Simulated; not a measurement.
# WO3 (P4/ncc): the gap up the ladder of methods, part 2 of 2

Wanted: a ladder of band gaps for WO3 (P4/ncc), from density functionals to G0W0.

Density functionals, hybrids and G0W0, plane waves, PAW. Known limits of the many-body steps: finite bands, screening cutoff and k mesh; no spin-orbit coupling in G0W0.

So far. Step 5 (HSE06 on the 4×4×2 mesh): Over mesh and listed points the gap is 2.018 eV, from k = (0.000, 0.000, 0.300) to k = Γ, and equal within 1 meV to the least direct gap at k = (0.000, 0.000, 0.100). HSE06 against PBEsol: 2.018 − 0.833 = +1.185 eV. The runs also differ in mesh (4×4×4 and 4×4×2), so how much of this comes from the functional alone is not known.

In doubt: masses and optical values from hybrid runs of this build are listed as unsure (step 8), which bears on the screening that GW takes from such a start.

## Step 7: G0W0@PBEsol, 4×4×2 mesh, 1010 empty bands, screening to 160 eV

G0W0 replaces the xc potential by a self-energy built once from the orbitals of the start. Levels are corrected in the window of bands that the input names, at points of the mesh.

This step: G0W0 on PBEsol, plane waves, PAW.

The input, input.yaml:

```yaml
crystal:
  lattice:
    - [5.2885, 0.0, 0.0]
    - [0.0, 5.2885, 0.0]
    - [0.0, 0.0, 7.8626]
  atoms:
    - { symbol: W, position: [0.5, 0.0, 0.282010895] }
    - { symbol: W, position: [0.0, 0.5, 0.217989105] }
    - { symbol: W, position: [0.0, 0.5, 0.717989105] }
    - { symbol: W, position: [0.5, 0.0, 0.782010895] }
    - { symbol: O, position: [0.2211397811, 0.7788602189, 0.25] }
    - { symbol: O, position: [0.7211397811, 0.7211397811, 0.25] }
    - { symbol: O, position: [0.7788602189, 0.2211397811, 0.25] }
    - { symbol: O, position: [0.2788602189, 0.2788602189, 0.25] }
    - { symbol: O, position: [0.2788602189, 0.7211397811, 0.75] }
    - { symbol: O, position: [0.7788602189, 0.7788602189, 0.75] }
    - { symbol: O, position: [0.7211397811, 0.2788602189, 0.75] }
    - { symbol: O, position: [0.2211397811, 0.2211397811, 0.75] }
    - { symbol: O, position: [0.5, 0.0, 0.0052932372] }
    - { symbol: O, position: [0.0, 0.5, 0.4947067628] }
    - { symbol: O, position: [0.0, 0.5, 0.9947067628] }
    - { symbol: O, position: [0.5, 0.0, 0.5052932372] }
kpoints:
  mp_grid: { grid: [4, 4, 2] }
hamiltonian:
  xc: pbesol
scf:
  occupations: { method: fixed }
gw:
  n_empty_bands: 1010
  ecut_chi: 160.0
  qp_bands: [v4, c4]
  qp_kpoints: band_edges
  screening: { model: contour_deformation }
```

The run is started by

```
$ dft run input.yaml --threads 3 --pin off --max-ram 92160MiB --backend cuda --events-out ev --progress --plain --runs-dir out --devices 1 --max-vram 13GiB  # rebuilt from the run's record
```

Numbers of over 12 decimals in the logs are rounded to 6 here.

Log:

```text
GPUs: using 1 of 1 available (devices: 1).
[...]
GPU FFT provider: cuFFT
GPU libraries: cuBLAS 13.8.2, cuFFT 12.4.0, cuSOLVER 12.3.4
Crystal: 16 atoms, lattice volume = 219.903 Å³
Basis set: ecut = 420 eV, 4291 PW (Γ)
Bands: 80, of which v1, the nominal top of the filled ones, is band 64 counted from 1 (63 counted from 0)
Symmetry: 16 space group operations
[...]
k-points: 12 of 32
[...]
0    68      7.6432   -15.7636    -3.9700   -20.4070  0.7601     8.3278     8.3167  root
[...]
11    65      8.9389   -16.6378    -4.2625   -21.6350  0.7388     9.6903     9.6736  root
    11    66      8.9389   -16.6378    -4.2625   -21.6350  0.7388     9.6903     9.6736  root
    11    67      8.9389   -16.6378    -4.2625   -21.6350  0.7388     9.6903     9.6736  root
    11    68      8.9389   -16.6378    -4.2625   -21.6350  0.7388     9.6903     9.6736  root
[key lines of the parts left out:]
SCF converged after 8 iterations
Free energy (F): -47760.839301 eV
Fermi energy:    5.933745 eV
```

The job ended after 1.9 min (1 × NVIDIA H100 80GB HBM3 (shared by 6 runs) with 3 threads of AMD EPYC 7R13 (Zen 3), shared host; peak memory 4.3 GiB; 3.1 min of CPU time).

This step gave:

```
bands summed                                    : 1074
RPA ε∞ on this mesh (eigenvalues)               : 4.972, 9.122, 9.122
plane waves in the screening matrix             : 1025
G0W0 gap over the corrected points              : 1.750 eV
k of the valence top                            : 0, 0, -0.5
k of the conduction bottom                      : 0, 0, 0
starting gap on the mesh                        : 0.8331 eV
Z at the valence top                            : 0.6926
Z at the conduction bottom                      : 0.7711
least direct G0W0 gap over the corrected points : 1.751 eV
```

Over 11 of 12 irreducible mesh points the G0W0 gap is 1.750 eV, from k = (0.000, 0.000, -0.500) to k = Γ, and equal within 1 meV to the least direct gap at k = Γ. The PBEsol gap of this run on the mesh is 0.833 eV. The two states that bound the G0W0 gap lie that far apart at the start, so the correction of the gap is 1.750 − 0.833 = +0.917 eV.

## Step 8: G0W0@HSE06, 4×4×2 mesh, 1010 empty bands, screening to 160 eV

This step: G0W0 on HSE06, plane waves, PAW.

Changes to input.yaml since step 7:

```diff
@@ -25,3 +25,3 @@
 hamiltonian:
-  xc: pbesol
+  xc: hse06
 scf:
```

Log:

```text
GPUs: using 1 of 1 available (devices: 1).
[...]
GPU FFT provider: cuFFT
GPU libraries: cuBLAS 13.8.2, cuFFT 12.4.0, cuSOLVER 12.3.4
Crystal: 16 atoms, lattice volume = 219.903 Å³
Basis set: ecut = 420 eV, 4291 PW (Γ)
Bands: 80, of which v1, the nominal top of the filled ones, is band 64 counted from 1 (63 counted from 0)
Symmetry: 16 space group operations
[...]
k-points: 12 of 32
[...]
0    67      7.9195   -15.2879    -3.9552   -19.7067  0.8008     8.3853     8.3831  root
     0    68      7.9195   -15.2879    -3.9552   -19.7067  0.8008     8.3853     8.3831  root
[...]
11    65      9.2899   -16.2076    -4.1459   -20.8771  0.7843     9.8170     9.8134  root
    11    66      9.2899   -16.2076    -4.1459   -20.8771  0.7843     9.8170     9.8134  root
    11    67      9.2899   -16.2076    -4.1459   -20.8771  0.7843     9.8170     9.8134  root
    11    68      9.2899   -16.2076    -4.1459   -20.8771  0.7843     9.8170     9.8134  root
[key lines of the parts left out:]
Free energy (F): -48352.864771 eV
Fermi energy:    4.985462 eV
```

The job ended after 4.7 min (1 × NVIDIA H100 80GB HBM3 (shared by 6 runs) with 3 threads; peak memory 4.7 GiB).

Numbers from this step:

| Item | Value |
| --- | --- |
| bands summed | 1074 |
| RPA ε∞ on this mesh (eigenvalues) | 3.901, 5.447, 5.447 |
| plane waves in the screening matrix | 1025 |
| G0W0 gap over the corrected points | 2.034 eV |
| k of the valence top | 0, 0, -0.5 |
| k of the conduction bottom | 0, 0, 0 |
| starting gap on the mesh | 2.019 eV |
| Z at the valence top | 0.7413 |
| Z at the conduction bottom | 0.8084 |
| least direct G0W0 gap over the corrected points | 2.034 eV |

Over 11 of 12 irreducible mesh points the G0W0 gap is 2.034 eV, from k = (0.000, 0.000, -0.500) to k = Γ, and equal within 1 meV to the least direct gap at k = Γ. The HSE06 gap of this run on the mesh is 2.019 eV. The two states that bound the G0W0 gap lie that far apart at the start, so the correction of the gap is 2.034 − 2.019 = +0.015 eV. G0W0@HSE06 against G0W0@PBEsol with 1074 bands: 2.034 − 1.750 = +0.284 eV, with the same mesh, files and cutoffs, and both edges at the same k points.

## Step 9: G0W0@LDA, 4×4×2 mesh, 1010 empty bands, screening to 160 eV

This step: G0W0 on LDA, plane waves, PAW.

Changes to input.yaml since step 8:

```diff
@@ -25,3 +25,3 @@
 hamiltonian:
-  xc: hse06
+  xc: lda
 scf:
```

Log:

```text
GPUs: using 1 of 1 available (devices: 1).
[...]
GPU FFT provider: cuFFT
GPU libraries: cuBLAS 13.8.2, cuFFT 12.4.0, cuSOLVER 12.3.4
Crystal: 16 atoms, lattice volume = 219.903 Å³
Basis set: ecut = 420 eV, 4291 PW (Γ)
Bands: 80, of which v1, the nominal top of the filled ones, is band 64 counted from 1 (63 counted from 0)
Symmetry: 16 space group operations
[...]
k-points: 12 of 32
[...]
6    67      8.4336   -17.0726    -4.1696   -22.0362  0.7295     9.2516     9.2276  root ?
[...]
11    65      8.6437   -16.6395    -4.3412   -21.9011  0.7371     9.5895     9.5641  root
    11    66      8.6437   -16.6395    -4.3412   -21.9011  0.7371     9.5895     9.5641  root
    11    67      8.6437   -16.6395    -4.3412   -21.9011  0.7371     9.5895     9.5641  root
    11    68      8.6437   -16.6395    -4.3412   -21.9011  0.7371     9.5895     9.5641  root
[key lines of the parts left out:]
SCF converged after 8 iterations
Free energy (F): -47186.842996 eV
Fermi energy:    5.673233 eV
```

Run time: 1.7 min. Hardware: 1 × NVIDIA H100 80GB HBM3 (shared by 6 runs) with 3 threads; peak memory 4.3 GiB; 3 min of CPU time.

This step gave:

```yaml
bands_summed: 1074
rpa_eps_infinity_on_this_mesh_eigenvalues: 5.040, 9.431, 9.431
plane_waves_in_the_screening_matrix: 1025
g0w0_gap_over_the_corrected_points: 1.753 eV
k_of_the_valence_top: 0, 0, -0.5
k_of_the_conduction_bottom: 0, 0, 0
starting_gap_on_the_mesh: 0.7898 eV
z_at_the_valence_top: 0.6911
z_at_the_conduction_bottom: 0.7699
least_direct_g0w0_gap_over_the_corrected_points: 1.753 eV
```

Over 11 of 12 irreducible mesh points the G0W0 gap is 1.753 eV, from k = (0.000, 0.000, -0.500) to k = Γ, and equal within 1 meV to the least direct gap at k = Γ. The LDA gap of this run on the mesh is 0.790 eV. The two states that bound the G0W0 gap lie that far apart at the start, so the correction of the gap is 1.753 − 0.790 = +0.963 eV. G0W0@LDA against G0W0@HSE06 with 1074 bands: 1.753 − 2.034 = −0.281 eV, with the same mesh, files and cutoffs, and both edges at the same k points. The program marks 2 of the 88 corrected levels as in doubt (Σc rises), neither edge state among them.

## Step 10: All levels together

Each gap is the least one over the points named; times are wall times on shared hosts, not benchmarks. A G0W0 time includes the run's own self-consistent start. Runs with listed points see these and the mesh alone, so an edge that moves elsewhere is missed. Rows marked * are further runs, not shown as steps, whose inputs differ from the G0W0 step on the same start in the columns given; solver thresholds can differ too.

```tsv
level	mesh	files, cutoff	bands summed, screening	points	gap (eV)	valence top	conduction bottom	least direct gap (eV)	time
LDA	4×4×4	soft_2 PAW, 420 eV	-	mesh and listed points	0.790	(0.000, 0.000, 0.300)	Γ	0.791	7.1 s
PBEsol	4×4×4	soft_2 PAW, 420 eV	-	mesh and path	0.833	(0.000, 0.000, 0.300)	Γ	0.834	11 s
PBEsol+SOC	4×4×4	soft_2 PAW, 420 eV	-	mesh and listed points	0.786	(0.000, 0.000, 0.300)	Γ	0.787	12 s
HSE06	4×4×2	soft_2 PAW, 420 eV	-	mesh and listed points	2.018	(0.000, 0.000, 0.300)	Γ	2.019	53 s
PBE0	4×4×2	soft_2 PAW, 420 eV	-	mesh and listed points	2.747	(0.000, 0.000, 0.300)	Γ	2.748	50 s
G0W0@PBEsol*	4×4×2	soft_2 PAW, 420 eV	230, 48 eV	11 of 12 irreducible mesh points	1.918	(0.000, 0.000, -0.500)	Γ	1.919	21 s
G0W0@PBEsol*	4×4×2	soft_2 PAW, 420 eV	533, 96 eV	11 of 12 irreducible mesh points	1.717	(0.000, 0.000, -0.500)	Γ	1.718	39 s
G0W0@PBEsol	4×4×2	soft_2 PAW, 420 eV	1074, 160 eV	11 of 12 irreducible mesh points	1.750	(0.000, 0.000, -0.500)	Γ	1.751	1.9 min
G0W0@PBEsol*	2×2×2	soft_2 PAW, 420 eV	533, 96 eV	all 6 irreducible mesh points	1.484	(0.000, 0.000, -0.500)	Γ	1.485	16 s
G0W0@HSE06	4×4×2	soft_2 PAW, 420 eV	1074, 160 eV	11 of 12 irreducible mesh points	2.034	(0.000, 0.000, -0.500)	Γ	2.034	4.7 min
G0W0@LDA	4×4×2	soft_2 PAW, 420 eV	1074, 160 eV	11 of 12 irreducible mesh points	1.753	(0.000, 0.000, -0.500)	Γ	1.753	1.7 min
```

## Step 11: Outcome

| Quantity | Value |
| --- | --- |
| LDA, over mesh and listed points | 0.790 eV |
| PBEsol, over mesh and path | 0.833 eV |
| PBEsol+SOC, over mesh and listed points | 0.786 eV |
| HSE06, over mesh and listed points | 2.018 eV |
| PBE0, over mesh and listed points | 2.747 eV |
| G0W0@PBEsol (1074 bands, 4×4×2), over 11 of 12 irreducible mesh points | 1.750 eV |
| G0W0@HSE06, over 11 of 12 irreducible mesh points | 2.034 eV |
| G0W0@LDA, over 11 of 12 irreducible mesh points | 1.753 eV |
| known limits | finite bands, screening cutoff and k mesh; no spin-orbit coupling in G0W0 |

In words: The rows run from 0.786 eV (PBEsol+SOC) to 2.747 eV (PBE0). They differ in mesh, bands and screening cutoff of G0W0 and the points over which the gap was sought as well as in level, so only pairs that share these are like for like. PBEsol against LDA: 0.833 − 0.790 = +0.043 eV, with the same mesh, files and cutoff, and both edges at the same k points. PBEsol+SOC against PBEsol: 0.786 − 0.833 = −0.047 eV, with the same mesh, set of files (read in its fully relativistic form for the spin-orbit run) and cutoff, and both edges at the same k points. The spin-orbit run sees mesh and listed points alone, so its gap is an upper bound: the coupling can move an edge off these points, and the change over the zone, its sign included where it is small, is not known. PBE0 against HSE06: 2.747 − 2.018 = +0.729 eV, with the same mesh, files and cutoff, and both edges at the same k points. G0W0@HSE06 against G0W0@PBEsol with 1074 bands: 2.034 − 1.750 = +0.284 eV, with the same mesh, files and cutoffs, and both edges at the same k points. G0W0@LDA against G0W0@HSE06 with 1074 bands: 1.753 − 2.034 = −0.281 eV, with the same mesh, files and cutoffs, and both edges at the same k points. G0W0@PBEsol (1074 bands, 4×4×2) moves the gap of its own start on the mesh by 1.750 − 0.833 = +0.917 eV, between the same two levels. Over mesh and path, PBEsol puts the valence top at k = (0.000, 0.000, 0.300), which is no corrected point. The start's gap on the mesh of the G0W0 run, 0.833 eV, is no wider than the 0.833 eV found there (the runs differ in mesh (4×4×4 and 4×4×2)), so it is not shown that this mesh misses an edge. Levels at other points were not corrected, so a lower G0W0 gap elsewhere in the zone is not ruled out. G0W0@HSE06 moves the gap of its own start on the mesh by 2.034 − 2.019 = +0.015 eV, between the same two levels. Over mesh and listed points, HSE06 puts the valence top at k = (0.000, 0.000, 0.300), which is no corrected point. The start's gap on the mesh of the G0W0 run, 2.019 eV, is no wider than the 2.018 eV found there, so it is not shown that this mesh misses an edge. Levels at other points were not corrected, so a lower G0W0 gap elsewhere in the zone is not ruled out. G0W0@LDA moves the gap of its own start on the mesh by 1.753 − 0.790 = +0.963 eV, between the same two levels. Over mesh and listed points, LDA puts the valence top at k = (0.000, 0.000, 0.300), which is no corrected point. The start's gap on the mesh of the G0W0 run, 0.790 eV, is no wider than the 0.790 eV found there (the runs differ in mesh (4×4×4 and 4×4×2)), so it is not shown that this mesh misses an edge. Levels at other points were not corrected, so a lower G0W0 gap elsewhere in the zone is not ruled out. What spin-orbit coupling does to the G0W0 levels was not computed, so no sum with the G0W0 gap is formed. For G0W0@PBEsol: from 230 bands and 48 eV to 1074 bands and 160 eV the gap moves by 1.750 − 1.918 = −0.168 eV (rung by rung 1.918, 1.717, 1.750 eV); bands and screening cutoff rise together, so their parts are not told apart. The gap turns back along the series (1.918, 1.717, 1.750 eV), so no line is drawn and the limit is not known. The other G0W0 rows are shown at one basis each (1074 bands), so their distance from the limit is not known here. With the 2×2×2 mesh in place of the 4×4×2 mesh and all else as in the G0W0@PBEsol row with 533 bands, the gap differs by 1.484 − 1.717 = −0.233 eV, and that of the start by 0.704 − 0.833 = −0.129 eV. For G0W0@LDA: the program marks 2 of the 88 corrected levels as in doubt (Σc rises), neither edge state among them. The G0W0 runs are scalar-relativistic. G0W0@PBEsol runs of this series with other atomic data on the same mesh, not shown as steps, give 1.799 eV (hard PAW, 930 eV, 1589 bands, screening to 208 eV); where bands and cutoffs differ too, the part of the files is not isolated.

[Paths, hosts, dates, memory and timing lines, banners, echoed tables and standing remarks are left out of the program output.]

[Logs are printed without paths, hosts, clocks, repeated set-up lines and the standing remarks that a program may print on its own settings, such as how far it seeks lower states.]

[Runs of the session that timed out or met a known fault of the program may be left out.]

[Cells called generated may have been cut or substituted from an entry of the Crystallography Open Database or the Materials Project.]

[Hosts, paths, dates, database ids (printed as entryN), source tags and the programs' standing remarks are cut or masked in the printed files.]

[Where an RPA ε∞ is given, it is that of the G0W0 mesh and is not shown converged in it. Names of k-points follow the symmetry that the program found, which can be lower than the space group named. Band edges on a path are those of the sampled points; other points can move an edge, and change direct to indirect where valleys lie close.]

[Hybrid gaps are those of their k-mesh and are not shown converged in it.]
